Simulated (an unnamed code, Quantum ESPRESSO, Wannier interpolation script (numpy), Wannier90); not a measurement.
# ZrN: intrinsic spin Hall effect, part 2 of 2

How well does ZrN turn a charge current into a spin current?

Quantum ESPRESSO and Wannier90; PBE, plane waves, spinors with spin–orbit coupling; Wannier interpolation.

So far. Step 2 (The state with spin–orbit coupling): The run, held to time reversal, converged; its Fermi energy lies at 17.62 eV on this program's zero.

The database entry behind the starting cell differs from later determinations by our own check (an axis about 0.5 % long against later determinations), so it need not match the best structure at ambient conditions.

**7. Check of the interpolation**

Level of this step: PBE plane-wave DFT on spinors with spin-orbit coupling, PseudoDojo norm-conserving fully relativistic potentials; Wannier interpolation (Wannier90).

Before any sum the model is held against the path.

Contents of w.win:

```
(the same file with)
geninterp = true
```

Run with:

```sh
> OMP_NUM_THREADS=1 postw90.x w > geninterp.out
```

The log of the run:

```text
[excerpt: banners, tables of k-points and intermediate centres left out]
                                    SYSTEM
                                    ------
                              Lattice Vectors (Ang)
                    a_1     0.000000   2.300000   2.300000
                    a_2     2.300000   0.000000   2.300000
                    a_3     2.300000   2.300000   0.000000
                   Unit Cell Volume:      24.33400  (Ang^3)
                        Reciprocal-Space Vectors (Ang^-1)
                    b_1    -1.365910   1.365910   1.365910
                    b_2     1.365910  -1.365910   1.365910
                    b_3     1.365910   1.365910  -1.365910
 *----------------------------------------------------------------------------*
 |   Site       Fractional Coordinate          Cartesian Coordinate (Ang)     |
 +----------------------------------------------------------------------------+
 | zr   1   0.50000   0.50000   0.50000   |    2.30000   2.30000   2.30000    |
 | n    1   0.00000   0.00000   0.00000   |    0.00000   0.00000   0.00000    |
 *----------------------------------------------------------------------------*
 *-------------------------------- POSTW90 -----------------------------------*
 |  Number of Wannier Functions               :                20             |
 |  Number of electrons per state             :                 1             |
 |  Scissor shift applied to conduction bands :             0.000             |
 |  Number of valence bands                   :       not defined             |
 |  Fermi energy (eV)                         :             0.000             |
 |  Output verbosity (1=low, 5=high)          :                 1             |
 |  Timing Level (1=low, 5=high)              :                 1             |
[... cut ...]
 |  Global interpolation k-points defined     :                 F             |
 *----------------------------------------------------------------------------*
 *----------------------------------------------------------------------------*
 *------------------------Generic Band Interpolation--------------------------*
 |  Compute Properties at given k-points      :                 T             |
 |  Calculate band gradients                  :                 F             |
 |  Write data into a single file             :                 T             |
 *----------------------------------------------------------------------------*
 *---------------------------------- K-MESH ----------------------------------*
 +----------------------------------------------------------------------------+
 |                    Distance to Nearest-Neighbour Shells                    |
 |                    ------------------------------------                    |
 |          Shell             Distance (Ang^-1)          Multiplicity         |
 |          -----             -----------------          ------------         |
 +----------------------------------------------------------------------------+
 | The b-vectors are chosen automatically                                     |
 | The following shells are used:                       1                     |
 +----------------------------------------------------------------------------+
 |                        Shell   # Nearest-Neighbours                        |
 |                        -----   --------------------                        |
 |                          1               8                                 |
 +----------------------------------------------------------------------------+
 | Completeness relation is fully satisfied [Eq. (B1), PRB 56, 12847 (1997)]  |
 +----------------------------------------------------------------------------+
 |                  b_k Vectors (Ang^-1) and Weights (Ang^2)                  |
 |                  ----------------------------------------                  |
 |            No.         b_k(x)      b_k(y)      b_k(z)        w_b           |
 |            ---        --------------------------------     --------        |
 +----------------------------------------------------------------------------+
 |                           b_k Directions (Ang^-1)                          |
 |                           -----------------------                          |
 |            No.           x           y           z                         |
 |            ---        --------------------------------                     |
 +----------------------------------------------------------------------------+
 Reading restart information from file w.chk :
 written on   at 19:46:27 ... done
 *---------------------------------------------------------------------------*
 |                      Generic Band Interpolation routines                  |
 *---------------------------------------------------------------------------*
 |                                All done.                                  |
 *---------------------------------------------------------------------------*
 *===========================================================================*
 *===========================================================================*
 All done: postw90 exiting
```

Wannier model against the run's bands. Electronic bands along the path, in eV, zero at the Fermi level; # counts the bands kept:

| point | #7 | #8 | #9 | #10 | #11 | #12 | #15 | #16 |
| --- | --- | --- | --- | --- | --- | --- | --- | --- |
| Γ | -0.42 | -0.42 | -0.42 | -0.42 | -0.35 | -0.35 | 1.57 | 1.57 |
| halfway | -2.23 | -2.23 | 2.39 | 2.39 | 2.78 | 2.78 | 3.56 | 3.56 |
| X | -3.07 | -3.07 | 3.33 | 3.33 | 4.26 | 4.26 | 4.85 | 4.85 |
| halfway | -2.17 | -2.17 | 4.03 | 4.03 | 4.08 | 4.08 | 5.13 | 5.13 |
| U | -0.69 | -0.69 | 3.41 | 3.41 | 3.71 | 3.71 | 5.75 | 5.75 |
| halfway | 1.04 | 1.04 | 1.30 | 1.30 | 4.13 | 4.13 | 6.18 | 6.18 |
| K | -0.69 | -0.69 | 3.41 | 3.41 | 3.71 | 3.71 | 5.75 | 5.75 |
| halfway | 0.83 | 0.83 | 0.87 | 0.87 | 2.74 | 2.74 | 6.63 | 6.63 |
| Γ | -0.42 | -0.42 | -0.42 | -0.42 | -0.35 | -0.35 | 1.57 | 1.57 |
| halfway | 0.64 | 0.64 | 1.14 | 1.14 | 1.16 | 1.16 | 4.77 | 4.77 |
| L | 2.54 | 2.54 | 2.83 | 2.83 | 2.86 | 2.86 | 7.57 | 7.57 |

The same for DFT:

| point | #7 | #8 | #9 | #10 | #11 | #12 | #15 | #16 |
| --- | --- | --- | --- | --- | --- | --- | --- | --- |
| Γ | -0.42 | -0.42 | -0.42 | -0.42 | -0.35 | -0.35 | 1.57 | 1.57 |
| X | -3.10 | -3.10 | 3.32 | 3.32 | 4.39 | 4.39 | 4.86 | 4.86 |
| U | -0.70 | -0.70 | 3.35 | 3.35 | 3.61 | 3.61 | 5.66 | 5.66 |
| K | -0.70 | -0.70 | 3.35 | 3.35 | 3.61 | 3.61 | 5.66 | 5.66 |
| Γ | -0.42 | -0.42 | -0.42 | -0.42 | -0.35 | -0.35 | 1.57 | 1.57 |
| L | 2.94 | 2.94 | 3.01 | 3.01 | 3.07 | 3.07 | 7.58 | 7.58 |

Read from the output:

```yaml
miss_along_the_path_near_the_fermi_energy_r_m_s: 0.0341 eV
miss_along_the_path_near_the_fermi_energy_largest: 0.1081 eV
```

**8. Interpolation on dense meshes**

The spin Berry curvature peaks sharply where spin–orbit coupling splits states near the Fermi energy, so the sum is repeated on finer meshes, and a temperature smooths the occupation step.

A script takes Wannier90's subspace and gauge as they are, with no iterations of its own, and reads the exact spin matrices. Pairs of states closer than 0.02 eV are damped in the spin and orbital sums (the key broadening serves the optics alone). Meshes are rounded to multiples of the Wannier mesh, and the results are averaged over the point group, which imposes its zeros and equalities. 

Contents of berry.in:

```
seed = w
model = wannier90
reduce_mesh = true
fermi_energy = 17.62029
temperature = 300
threads = 2
electrons = 9
meshes = 35 35 35  80 80 80  120 120 120
outer_window = 1.19 40.02
frozen_window = 1.19 20.3
broadening = 0.1
```

Run with:

```sh
> python berry.py berry.in
```

The log of the run:

```text
Wannier interpolation of Berry-phase quantities

 bands 32, functions 20, k-points 125 (5 5 5), neighbours 8
 states in the outer window: 26 to 30; frozen: 10 to 18
 subspace: Omega_I = 22.4813 A^2 [...]; least singular value of the projections 1.68e-01; [...]; share on the trial orbitals 0.9787
 total spread 26.2882 A^2
   n      centre (A)                     spread (A^2)
   1    2.3000    2.3000    2.3000     2.8443
   2    2.3000    2.3000    2.3000     2.8443
   3    2.3000    2.3000    2.3000     1.0601
   4    2.3000    2.3000    2.3000     1.0601
   5    2.3000    2.3000    2.3000     1.6409
   6    2.3000    2.3000    2.3000     1.6409
[...]
sums are averaged over 96 operations of the point group (48 with time reversal)
 Fermi level of the model for 9 electrons at 300 K: 17.6182 eV (-2 meV from the typed one)
 model ready after 4 s

 anomalous Hall conductivity at the Fermi level (S/cm)
   mesh            T = 0: yz          zx          xy    |  T: yz          zx          xy       seconds   points summed
   35   35   35          0.0         0.0         0.0  |         0.0         0.0         0.0      15.4     42875
   80   80   80          0.0         0.0         0.0  |         0.0         0.0         0.0       6.7     18125
  120  120  120          0.0         0.0         0.0  |         0.0         0.0         0.0      18.5     51625
 mesh 35 35 35: spin Hall z:xy x:yz y:zx     -71.8     -71.8     -71.8; orbital     693.6     693.6     693.6; Nernst   0.000   0.000   0.000
 mesh 80 80 80: spin Hall z:xy x:yz y:zx    -109.0    -109.0    -109.0; orbital     736.0     736.0     736.0; Nernst   0.000   0.000   0.000
 mesh 120 120 120: spin Hall z:xy x:yz y:zx     -89.5     -89.5     -89.5; orbital     710.6     710.6     710.6; Nernst   0.000   0.000   0.000
 largest part removed by the averaging on the shifted mesh 35 35 35 (noise of model and mesh): ahc 0, shc 22, ohc 193

 at the Fermi level, T = 300 K: states below 9.000, density of states 0.664 /eV a cell
[...]
plasma energies xx yy zz (eV):    8.714    8.714    8.714
[...]
spin Hall conductivity ((hbar/e) S/cm); rows current, columns field
   x         0.0        0.0        0.0
             0.0        0.0      -89.5
             0.0       89.5        0.0
   y         0.0        0.0       89.5
             0.0        0.0        0.0
           -89.5        0.0        0.0
   z         0.0      -89.5        0.0
            89.5        0.0        0.0
             0.0        0.0        0.0
 orbital (atom-centred) Hall conductivity ((hbar/e) S/cm); rows current, columns field
   x         0.0        0.0        0.0
             0.0        0.0      710.6
             0.0     -710.6        0.0
   y         0.0        0.0     -710.6
             0.0        0.0        0.0
           710.6        0.0        0.0
   z         0.0      710.6        0.0
          -710.6        0.0        0.0
             0.0        0.0        0.0
[...]
done after 45 s
```

Elapsed: 45 s, on 2 threads; peak memory 0.23 GiB; 89 s of CPU time.

The model follows the run's bands within 1.5 eV of the Fermi energy to 34 meV r.m.s. and 108 meV at worst, inside the 50 and 400 meV that were set as limits.

On the meshes from coarse to fine the spin Hall component z:xy at 300 K reads -72, -109 and -90 (hbar/e) S/cm. The last step changes it by about 22 %, so the sum is not converged.

T = 300 K, mesh [120, 120, 120]. Table of spin Hall conductivity, z:xy = x:yz = y:zx by shift of the Fermi energy, zero at the neutral filling:

| shift of the Fermi energy (eV) | spin Hall conductivity, z:xy = x:yz = y:zx ((hbar/e) S/cm) |
| --- | --- |
| -1.50 | -11.2 |
| -1.40 | -10.9 |
| -1.30 | -10.6 |
| -1.20 | -10.4 |
| -1.10 | -10.3 |
| -1.00 | -10.3 |
| -0.90 | -10.4 |
| -0.80 | -10.5 |
| -0.65 | -10.9 |
| -0.55 | -11 |
| -0.45 | -7.3 |
| -0.35 | 13.7 |
| -0.25 | 7.8 |
| -0.15 | -27.6 |
| -0.05 | -71.9 |
| 0.00 | -89.5 |
| 0.05 | -101 |
| 0.15 | -109 |
| 0.25 | -107 |
| 0.35 | -103 |
| 0.45 | -98.1 |
| 0.55 | -94.2 |
| 0.65 | -88.7 |
| 0.80 | -74.2 |
| 0.90 | -59.8 |
| 1.00 | -53.8 |
| 1.10 | -69.4 |
| 1.20 | -74.3 |
| 1.30 | -83.6 |
| 1.40 | -80.2 |
| 1.50 | -86.7 |

The orbital current is built from atom-centred L of all projected shells; its size, and at times its sign, hang on that choice and on the model.

T = 300 K, mesh [120, 120, 120]. The orbital Hall conductivity, z:xy = x:yz = y:zx by shift of the Fermi energy, zero at the neutral filling:

| shift of the Fermi energy (eV) | orbital Hall conductivity, z:xy = x:yz = y:zx ((hbar/e) S/cm) |
| --- | --- |
| -1.50 | 408 |
| -1.40 | 432 |
| -1.30 | 452 |
| -1.20 | 469 |
| -1.10 | 484 |
| -1.00 | 496 |
| -0.90 | 506 |
| -0.80 | 514 |
| -0.65 | 524 |
| -0.55 | 531 |
| -0.45 | 556 |
| -0.35 | 689 |
| -0.25 | 829 |
| -0.15 | 846 |
| -0.05 | 766 |
| 0.00 | 711 |
| 0.05 | 661 |
| 0.15 | 597 |
| 0.25 | 569 |
| 0.35 | 554 |
| 0.45 | 546 |
| 0.55 | 537 |
| 0.65 | 524 |
| 0.80 | 501 |
| 0.90 | 494 |
| 1.00 | 495 |
| 1.10 | 516 |
| 1.20 | 554 |
| 1.30 | 592 |
| 1.40 | 626 |
| 1.50 | 659 |

Lorentzian half width 0.1 eV; sound only where both levels lie in the frozen window. Table of interband conductivity, Re xx = Re yy = Re zz by photon energy:

| photon energy (eV) | interband conductivity, Re xx = Re yy = Re zz (S/cm) |
| --- | --- |
| 0.0000 | 1223 |
| 0.2500 | 676 |
| 0.5000 | 279 |
| 0.7500 | 186 |
| 1.0000 | 154 |
| 1.2500 | 141 |
| 1.5000 | 141 |
| 1.7500 | 166 |
| 2.0000 | 205 |
| 2.2500 | 224 |
| 2.5000 | 277 |
| 2.7500 | 374 |
| 3.0000 | 522 |
| 3.2500 | 695 |
| 3.5000 | 859 |
| 3.7500 | 1039 |
| 4.0000 | 1277 |
| 4.2500 | 1744 |
| 4.5000 | 2493 |
| 4.7500 | 3623 |
| 5.0000 | 4508 |
| 5.2500 | 5102 |
| 5.5000 | 5610 |
| 5.7500 | 6117 |
| 6.0000 | 6567 |

**9. Spin Hall conductivity by postw90**

postw90 gives one component by its own formula, as a check of size and sign.

Contents of w.win:

```
(the same file with)
berry = true
berry_task = shc
shc_method = qiao
berry_kmesh = 25 25 25
shc_alpha = 1
shc_beta = 2
shc_gamma = 3
kubo_adpt_smr = false
kubo_smr_fixed_en_width = 0.1
fermi_energy_min = 16.6203
fermi_energy_max = 18.6203
fermi_energy_step = 0.1
```

Run with:

```sh
> OMP_NUM_THREADS=1 mpirun -n 2 postw90.x w > shc.out
```

The log of the run:

```text
[excerpt: banners, tables of k-points and intermediate centres left out]
                                    SYSTEM
                                    ------
                              Lattice Vectors (Ang)
                    a_1     0.000000   2.300000   2.300000
                    a_2     2.300000   0.000000   2.300000
                    a_3     2.300000   2.300000   0.000000
                   Unit Cell Volume:      24.33400  (Ang^3)
                        Reciprocal-Space Vectors (Ang^-1)
                    b_1    -1.365910   1.365910   1.365910
                    b_2     1.365910  -1.365910   1.365910
                    b_3     1.365910   1.365910  -1.365910
 *----------------------------------------------------------------------------*
 |   Site       Fractional Coordinate          Cartesian Coordinate (Ang)     |
 +----------------------------------------------------------------------------+
 | zr   1   0.50000   0.50000   0.50000   |    2.30000   2.30000   2.30000    |
 | n    1   0.00000   0.00000   0.00000   |    0.00000   0.00000   0.00000    |
 *----------------------------------------------------------------------------*
 *-------------------------------- POSTW90 -----------------------------------*
 |  Number of Wannier Functions               :                20             |
 |  Number of electrons per state             :                 1             |
 |  Scissor shift applied to conduction bands :             0.000             |
 |  Number of valence bands                   :       not defined             |
 |  Fermi energy     :      21 steps from   16.620 to   18.620 eV             |
 |  Output verbosity (1=low, 5=high)          :                 1             |
 |  Timing Level (1=low, 5=high)              :                 1             |
[... cut ...]
 +----------------------------------------------------------------------------+
 | Completeness relation is fully satisfied [Eq. (B1), PRB 56, 12847 (1997)]  |
 +----------------------------------------------------------------------------+
 |                  b_k Vectors (Ang^-1) and Weights (Ang^2)                  |
 |                  ----------------------------------------                  |
 |            No.         b_k(x)      b_k(y)      b_k(z)        w_b           |
 |            ---        --------------------------------     --------        |
 +----------------------------------------------------------------------------+
 |                           b_k Directions (Ang^-1)                          |
 |                           -----------------------                          |
 |            No.           x           y           z                         |
 |            ---        --------------------------------                     |
 +----------------------------------------------------------------------------+
 Reading restart information from file w.chk :
 written on   at 19:46:27 ... done
 Reading overlaps from w.mmn in get_AA_R
 Reading spin matrices from w.spn in get_SS_R : Created
 Reading spin matrices from w.spn in get_SHC_R : Created
 Reading overlaps from w.mmn in get_SHC_R
 Properties calculated in module  b e r r y
   * Spin Hall Conductivity
     Qiao's SHC (Phys.Rev.B 98.214402)
     Fermi energy scan
 Calculation started
   k-points       wall      diff
 Interpolation grid: 25 25 25
 Using fixed smearing
       fixed smearing width    0.100 eV
 Output data files related to Spin Hall conductivity:
   * w-shc-fermiscan.dat
 All done: postw90 exiting
```

T = 0 K, mesh [25, 25, 25]. The spin Hall conductivity, z:xy by shift of the Fermi energy, zero at the Fermi energy typed for the model:

| shift of the Fermi energy (eV) | spin Hall conductivity, z:xy ((hbar/e) S/cm) |
| --- | --- |
| -1.000 | -11.2 |
| -0.900 | -11.2 |
| -0.800 | -11.5 |
| -0.700 | -11.4 |
| -0.600 | -11.6 |
| -0.500 | -11.6 |
| -0.400 | -11.2 |
| -0.300 | -8.9 |
| -0.200 | -5.1 |
| -0.100 | -77.8 |
| 0.000 | -45.8 |
| 0.100 | -132 |
| 0.200 | -32 |
| 0.300 | -150 |
| 0.400 | -63 |
| 0.500 | -226 |
| 0.600 | 12.9 |
| 0.700 | -61.7 |
| 0.800 | -38.6 |
| 0.900 | -85.2 |
| 1.000 | -126 |

The scan is centred on the Fermi energy typed for the model. At zero temperature and on this coarse mesh it is a rough check: at zero shift it gives -45.8, and the dense sum at 300 K gave -89.5 for this component. The two also damp close pairs of states differently (0.1 and 0.02 eV), which matters where spin–orbit splittings are that small.

**10. Summary of results**

| Property | Result |
| --- | --- |
| spin Hall conductivity z:xy (spin:current,field) at 300 K | -90 (hbar/e) S/cm |
| orbital Hall conductivity z:xy at 300 K, atom-centred L of all projected shells | 711 (hbar/e) S/cm |
| Wannier functions | 20, miss along the path 34 meV r.m.s. near the Fermi energy |

**Reading.** The spin Hall conductivity z:xy is -90 (hbar/e) S/cm (in doubt, see below). Within ±1.0 eV this spin Hall component is largest in size, about -109, with the Fermi energy shifted by 0.15 eV, and it changes sign in that range; away from zero shift the mesh wasn't checked. In doubt: the spin Hall value (not converged in the mesh). Only the intrinsic part is computed; wherever there are carriers, scattering adds side-jump and skew parts of either sign.

[Logs and program files are shortened in this print: banners, set-up blocks, solver, clock and traceback lines can be left out without a mark of their own.]

[Logs are printed without paths, hosts, clocks, repeated set-up lines and the standing remarks that a program may print on its own settings, such as how far it seeks lower states.]

[Hosts, paths, dates, database ids (printed as entryN), source tags and the programs' standing remarks are cut or masked in the printed files.]

[Where a cell is said to come from a database of computed structures, the database is the Materials Project.]

[Lattice constants of own cells that a recipe calls measured were typed without a cited source.]

[This study's Quantum ESPRESSO runs used version 7.5.]
